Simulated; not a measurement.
# K_Cd in CdS (P6_3mc), charge 0

One charge state (0) of a substitutional impurity in CdS (P6_3mc), run in a cell of 72 host atoms with 1 Cd taken out and 1 K put in.

Method: plane-wave PAW DFT, r2SCAN and PBEsol; relaxation and single points of a defect supercell.

Report form: the programs' logs are mostly left out.

**1. Starting point**

The cell holds 72 atoms: 35 Cd, 36 S and 1 K. Cell: a = 12.492 Å, b = 12.492 Å, c = 13.535 Å, α = 90.0°, β = 90.0°, γ = 120.0°. It derives from CdS (space group P6_3mc). Nearest the centre at fractional (0.444, 0.556, 0.500): K38 at 0.00 Å, S11 at 2.54 Å, S43 at 2.54 Å, S35 at 2.54 Å, S40 at 2.55 Å, Cd9 at 4.15 Å, Cd13 at 4.15 Å, Cd41 at 4.15 Å.

Structure file:

Known beforehand: the electronic dielectric constant, (6.29, 6.29, 6.38), and the static one, (9.82, 9.82, 10.49), computed on the host (DFPT, PBEsol, on the r2SCAN cell), and a cell off the functional's own equilibrium shifts the ionic part.

The cell's shortest repeat is 12.5 Å.

The run is spin-polarised, with the moment locked to 1 μB.

**2. Relaxing the atoms, r2SCAN**

Random displacements of about 0.05 Å break the site symmetry at the start, so that the relaxation can reach a distorted minimum if there is one. Forces are taken at one point at (¼, ¼, ¼). The electron count is odd, so at least one spin is unpaired; this run locks the moment at 1 μB.

Contents of q0_M1.relax/input.yaml:

```yaml
crystal:
  lattice:
    - [4.16389211, -3.0e-08, 0.0]
    - [-2.08194603, 3.60603636, 0.0]
    - [0.0, 0.0, 6.76750658]
  atoms:
    - { symbol: Cd, position: [0.66666667, 0.33333333, 0.50010523] }
    - { symbol: Cd, position: [0.33333333, 0.66666667, 0.00010523] }
    - { symbol: S, position: [0.66666667, 0.33333333, 0.87689477] }
    - { symbol: S, position: [0.33333333, 0.66666667, 0.37689477] }
  supercell: [3, 3, 2]
  defects: [{ substitution: { at: 37, symbol: K } }]
basis:
  ecutwfc: 500
  xc_grid: 2
hamiltonian:
  xc: r2scan
  pseudopotentials: { kind: paw, paw: { folder: soft_1 } }
kpoints:
  mp_grid: { grid: [1, 1, 1], shift: [0.25, 0.25, 0.25] }
magnetization:
  spin_polarized: true
  initial_magnetization: 1
  spin_locking: { lock_magnetization: hard }
scf:
  occupations: { method: fixed }
  max_iter: 60
output:
  forces: true
  charged_corrections: { epsilon: [6.29, 6.29, 6.38], static_epsilon: [9.82, 9.82, 10.49] }
relax:
  f_tol: 0.02
  max_steps: 80
  random_displacement: { amplitude: 0.05, seed: 3812 }
checkpoint:
  write: "../q0_M1.relax.run"
  compress: false
  write_wavefunctions: true
  write_every: 100000
```

On the command line:

```sh
$ dft run input.yaml --threads 10 --pin off --max-ram 37683MiB --backend cuda --events-out ev --progress --plain --runs-dir out
```

Run time: 26 s. Hardware: 1 × NVIDIA H100 80GB HBM3 with 10 threads of AMD EPYC 7R13 (Zen 3), shared host; peak memory 4.8 GiB; 57 s of CPU time.

Relaxation path:

| step | energy less that of the first step (eV) | largest force component (eV/Å) |
| --- | --- | --- |
| 1 | 0.0000 | 2.2773 |
| 2 | -1.4739 | 0.8082 |
| 3 | -1.8916 | 0.1066 |
| 4 | -1.9177 | 0.0830 |
| 5 | -1.9270 | 0.0523 |
| 6 | -1.9312 | 0.0275 |
| 7 | -1.9325 | 0.0090 |

The atoms that moved most (Å, from the sites as typed, ahead of the random displacement, the mean shift of all atoms taken out):

```
atom      dx      dy      dz  length
 S35   0.474  -0.276  -0.178   0.577
 S11  -0.326  -0.146  -0.127   0.379
 S43  -0.038   0.353  -0.125   0.377
 K38   0.120  -0.071  -0.302   0.333
Cd33   0.093  -0.053  -0.124   0.164
 S40   0.004  -0.001   0.110   0.110
Cd30   0.003  -0.079   0.067   0.103
Cd62   0.070   0.032   0.066   0.101
```

The largest force component ends at 0.0090 eV/Å, within the tolerance of 0.02 eV/Å. The energy fell by 1.93 eV, counted from the randomly displaced start.

Neighbours of K38 at the end:

| atom | distance (Å) |
| --- | --- |
| S35 | 2.901 |
| S11 | 2.908 |
| S43 | 2.908 |
| S40 | 2.965 |
| S36 | 3.822 |
| Cd33 | 3.987 |
| Cd9 | 4.043 |
| Cd41 | 4.045 |

**3. Single point on the relaxed structure**

The relaxed structure is kept and the sampling changed to a 2×2×2 shifted mesh. This run also reports how far each state near the gap is spread, and the spin density at the nuclei.

The sampling is now a 2×2×2 shifted mesh.

Contents of q0_M1.point/input.yaml:

```yaml
crystal:
  checkpoint: "../q0_M1.relax.run"
  host: checkpoint
basis:
  ecutwfc: 500
  xc_grid: 2
hamiltonian:
  xc: r2scan
  pseudopotentials: { kind: paw, paw: { folder: soft_1 } }
kpoints:
  mp_grid: { grid: [2, 2, 2], shift: [0.5, 0.5, 0.5] }
magnetization:
  spin_polarized: true
  initial_magnetization: 1
  spin_locking: { lock_magnetization: hard }
scf:
  occupations: { method: fermi_dirac, width: 0.01 }
  max_iter: 60
output:
  forces: true
  eigenvalues: true
  charged_corrections:
    epsilon: [6.29, 6.29, 6.38]
    static_epsilon: [9.82, 9.82, 10.49]
    defect_position: [0.444444, 0.555556, 0.500053]
  eigenstates: { localisation: true }
  populations: true
  efg: {}
checkpoint:
  read: "../q0_M1.relax.run"
  write: "../q0_M1.point.run"
  compress: false
  write_wavefunctions: false
  write_every: 100000
```

The job ended after 32 s (1 × NVIDIA H100 80GB HBM3 with 10 threads; peak memory 6 GiB).

Under r2SCAN at a 2×2×2 shifted mesh the largest force component on this structure is 0.11 eV/Å, so it isn't at rest in these settings.

States next to the filling edge at the first k-point, on the run's own zero (eigenstates.tsv). The participation number counts the atoms that a state is spread over, of 72; bands count from 0.

```
spin  band  energy (eV)  occupation  participation  largest share on  share
down   456        5.851        1.00           37.7               S35   0.07
down   457        5.872        1.00           36.6               S43   0.06
down   458        5.896        1.00           30.2               S43   0.11
down   459        5.971        1.00           18.6               S11   0.20
down   460        6.012        1.00           45.9               S11   0.04
down   461        6.100        1.00           17.6               S43   0.15
down   462        6.301        0.01            7.4               S35   0.30
down   463        8.980        0.00           70.6              Cd65   0.02
down   464        9.540        0.00           58.7              Cd22   0.03
down   465        9.584        0.00           57.9              Cd34   0.04
down   466        9.812        0.00           68.2               Cd1   0.02
  up   457        5.830        1.00           42.6               S35   0.04
  up   458        5.843        1.00           42.3               S43   0.06
  up   459        5.898        1.00           26.8               S40   0.12
  up   460        5.947        1.00           31.5               S35   0.10
  up   461        6.029        1.00           28.9               S40   0.13
  up   462        6.073        1.00           26.8               S35   0.11
  up   463        8.969        0.00           70.6              Cd65   0.02
  up   464        9.530        0.00           58.6              Cd22   0.03
  up   465        9.571        0.00           57.9              Cd34   0.04
  up   466        9.804        0.00           68.4               Cd1   0.02
  up   467       10.095        0.00           61.2              Cd49   0.03
```

Valence electrons by atom (Löwdin), nearest atoms first, with the excess over far atoms of the same element, which can also hold differences between inequivalent host sites (the log counts sites from 0):

| atom | distance from the centre (Å) | electrons | excess |
| --- | --- | --- | --- |
| K38 | 0.34 | 8.338 | - |
| S40 | 2.66 | 7.120 | 0.013 |
| S43 | 2.91 | 7.072 | -0.036 |
| S11 | 2.92 | 7.072 | -0.035 |
| S35 | 3.13 | 7.057 | -0.050 |
| S36 | 4.12 | 7.089 | -0.018 |
| Cd45 | 4.17 | 18.700 | 0.001 |
| Cd13 | 4.17 | 18.700 | 0.001 |

The largest moments in the atoms' spheres: S35 0.14, S43 0.11, S11 0.11, S27 0.07, S59 0.07, S51 0.05 μB.

Isotropic hyperfine couplings from the contact spin densities (Fermi contact term with core polarisation, no dipolar part), the largest:

| atom | isotope | distance from the centre (Å) | contact spin density (e/Å³) | A (MHz) |
| --- | --- | --- | --- | --- |
| Cd46 | 111Cd | 4.18 | -0.510 | 71.9 |
| Cd14 | 111Cd | 4.19 | -0.505 | 71.3 |
| Cd30 | 111Cd | 4.24 | -0.505 | 71.2 |
| Cd62 | 111Cd | 4.24 | -0.503 | 71.0 |
| Cd70 | 111Cd | 4.18 | -0.435 | 61.4 |
| Cd6 | 111Cd | 4.19 | -0.435 | 61.3 |
| Cd33 | 111Cd | 4.32 | -0.348 | 49.1 |
| Cd54 | 111Cd | 7.20 | -0.340 | 48.0 |
| Cd41 | 111Cd | 4.24 | -0.335 | 47.3 |
| Cd9 | 111Cd | 4.24 | -0.334 | 47.2 |

**4. Single point, PBEsol**

PBEsol on the same structure is run to see how far the result rests on the functional, though not on the errors that semilocal functionals share; the sampling changes too, to one point at (¼, ¼, ¼), so differences hold both changes. This run also reports how far each state near the gap is spread, and the spin density at the nuclei.

The sampling is now one point at (¼, ¼, ¼).

Contents of q0_M1.pbesol/input.yaml:

```yaml
crystal:
  checkpoint: "../q0_M1.relax.run"
  host: checkpoint
basis:
  ecutwfc: 420
  xc_grid: 2
hamiltonian:
  xc: pbesol
  pseudopotentials: { kind: paw, paw: { folder: soft_1 }, xc_functional: pbe }
kpoints:
  mp_grid: { grid: [1, 1, 1], shift: [0.25, 0.25, 0.25] }
magnetization:
  spin_polarized: true
  initial_magnetization: 1
  spin_locking: { lock_magnetization: hard }
scf:
  occupations: { method: fermi_dirac, width: 0.01 }
  max_iter: 60
output:
  forces: true
  eigenvalues: true
  charged_corrections:
    epsilon: [6.29, 6.29, 6.38]
    static_epsilon: [9.82, 9.82, 10.49]
    defect_position: [0.444444, 0.555556, 0.500053]
  eigenstates: { localisation: true }
  populations: true
  efg: {}
checkpoint:
  write: "../q0_M1.pbesol.run"
  compress: false
  write_wavefunctions: false
  write_every: 100000
```

Wall time 9.8 s (1 × NVIDIA H100 80GB HBM3 with 10 threads); peak memory 2.1 GiB; 61 s of CPU time.

Under PBEsol at one point at (¼, ¼, ¼) the largest force component on this structure is 0.07 eV/Å.

Under PBEsol at one point at (¼, ¼, ¼), the highest filled state is spin down, spread over 21 of 72 atoms, and the lowest empty one, 0.14 eV above it, is spin down, spread over 10 of 72 atoms.

The largest moments in the atoms' spheres: S35 0.17, S43 0.10, S11 0.10, S27 0.08, S59 0.07, S51 0.03 μB.

Contact couplings A = (2/3) μ0 ge μB gN μN ρs / (2S h), for each element's most abundant magnetic isotope:

| atom | isotope | distance from the centre (Å) | contact spin density (e/Å³) | A (MHz) |
| --- | --- | --- | --- | --- |
| Cd30 | 111Cd | 4.24 | -0.417 | 58.8 |
| Cd62 | 111Cd | 4.24 | -0.413 | 58.3 |
| Cd46 | 111Cd | 4.18 | -0.337 | 47.5 |
| Cd14 | 111Cd | 4.19 | -0.328 | 46.3 |
| Cd33 | 111Cd | 4.32 | -0.302 | 42.6 |

From the caveats of place-levels on the r2SCAN run of this state at a 2×2×2 shifted mesh, each cut to its opening words:

- charge 0 (1 μB): its displacements don't fall off away from the defect: farther atoms stand 0.035 Å off the host's places
- charge 0 (1 μB): flagged: stability check not made

**5. What came out**

```
charge                                                                     : 0
total moment                                                               : 1.00 μB, locked in the input
energy gained in the first finished relaxation of this state as set up     : 1.93 eV, from the randomly displaced start
largest displacement from the ideal sites (r2SCAN)                         : 0.58 Å
neighbours of K38 (r2SCAN)                                                 : S 2.90, S 2.91, S 2.91, S 2.96, S 3.82, Cd 3.99, Cd 4.04, Cd 4.05 Å
move of K38 off its site                                                   : 0.33 Å
states at the filling edge (r2SCAN, 2×2×2 shifted mesh)                    : filled in part
largest moment in an atom's sphere (r2SCAN, 2×2×2 shifted mesh)            : 0.14 μB on S35
highest filled state at the first k-point (PBEsol, one point at (¼, ¼, ¼)) : spin down, spread over 21 of 72 atoms
lowest empty state at the first k-point (PBEsol, one point at (¼, ¼, ¼))   : 0.14 eV above it, spin down, spread over 10 of 72 atoms
largest moment in an atom's sphere (PBEsol, one point at (¼, ¼, ¼))        : 0.17 μB on S35
largest contact hyperfine coupling (PBEsol, one point at (¼, ¼, ¼))        : 59 MHz (111Cd, Cd30)
```

At charge 0 the cell relaxes by 1.93 eV from its start (a figure that depends in part on that start) in its first finished relaxation; after the last one (r2SCAN) atoms stand up to 0.58 Å from the ideal sites; at the first k-point (PBEsol, one point at (¼, ¼, ¼)) the highest filled state is spread over 21 of 72 atoms and the lowest empty one lies 0.14 eV above it. place-levels (r2SCAN) holds charge 0 at 1 μB, and puts (+1/0) at 0.00 eV (with band filling) and (0/−1) at 0.19 eV above the valence top, with a gap of 1.63 eV. The energy fell by 1.933 eV from the randomly displaced start; against the sites as typed, S35 ends farthest off, by 0.58 Å, once the mean shift is taken out. Under r2SCAN at a 2×2×2 shifted mesh the largest force component on this structure is 0.11 eV/Å, so it isn't at rest in these settings. Under r2SCAN at a 2×2×2 shifted mesh, some levels at the filling edge are filled in part, under a smearing of 0.01 eV. What this leaves open (r2SCAN results): r2SCAN makes the gap too small and tends to spread out bound carriers; spin–orbit coupling, which can matter with heavy atoms, is left out; force components of up to 0.11 eV/Å remain in a run at the final settings.

[Logs are printed without paths, hosts, clocks, repeated set-up lines and the standing remarks that a program may print on its own settings, such as how far it seeks lower states.]

[Hosts, paths, dates, database ids (printed as entryN), source tags and the programs' standing remarks are cut or masked in the printed files.]

[A defect's name tells the site on which it was built; relaxed atoms can leave that site.]

[For some hosts the program warned that the k-mesh of the response run may be too coarse for force constants and the static dielectric constant; such warnings are not shown here.]
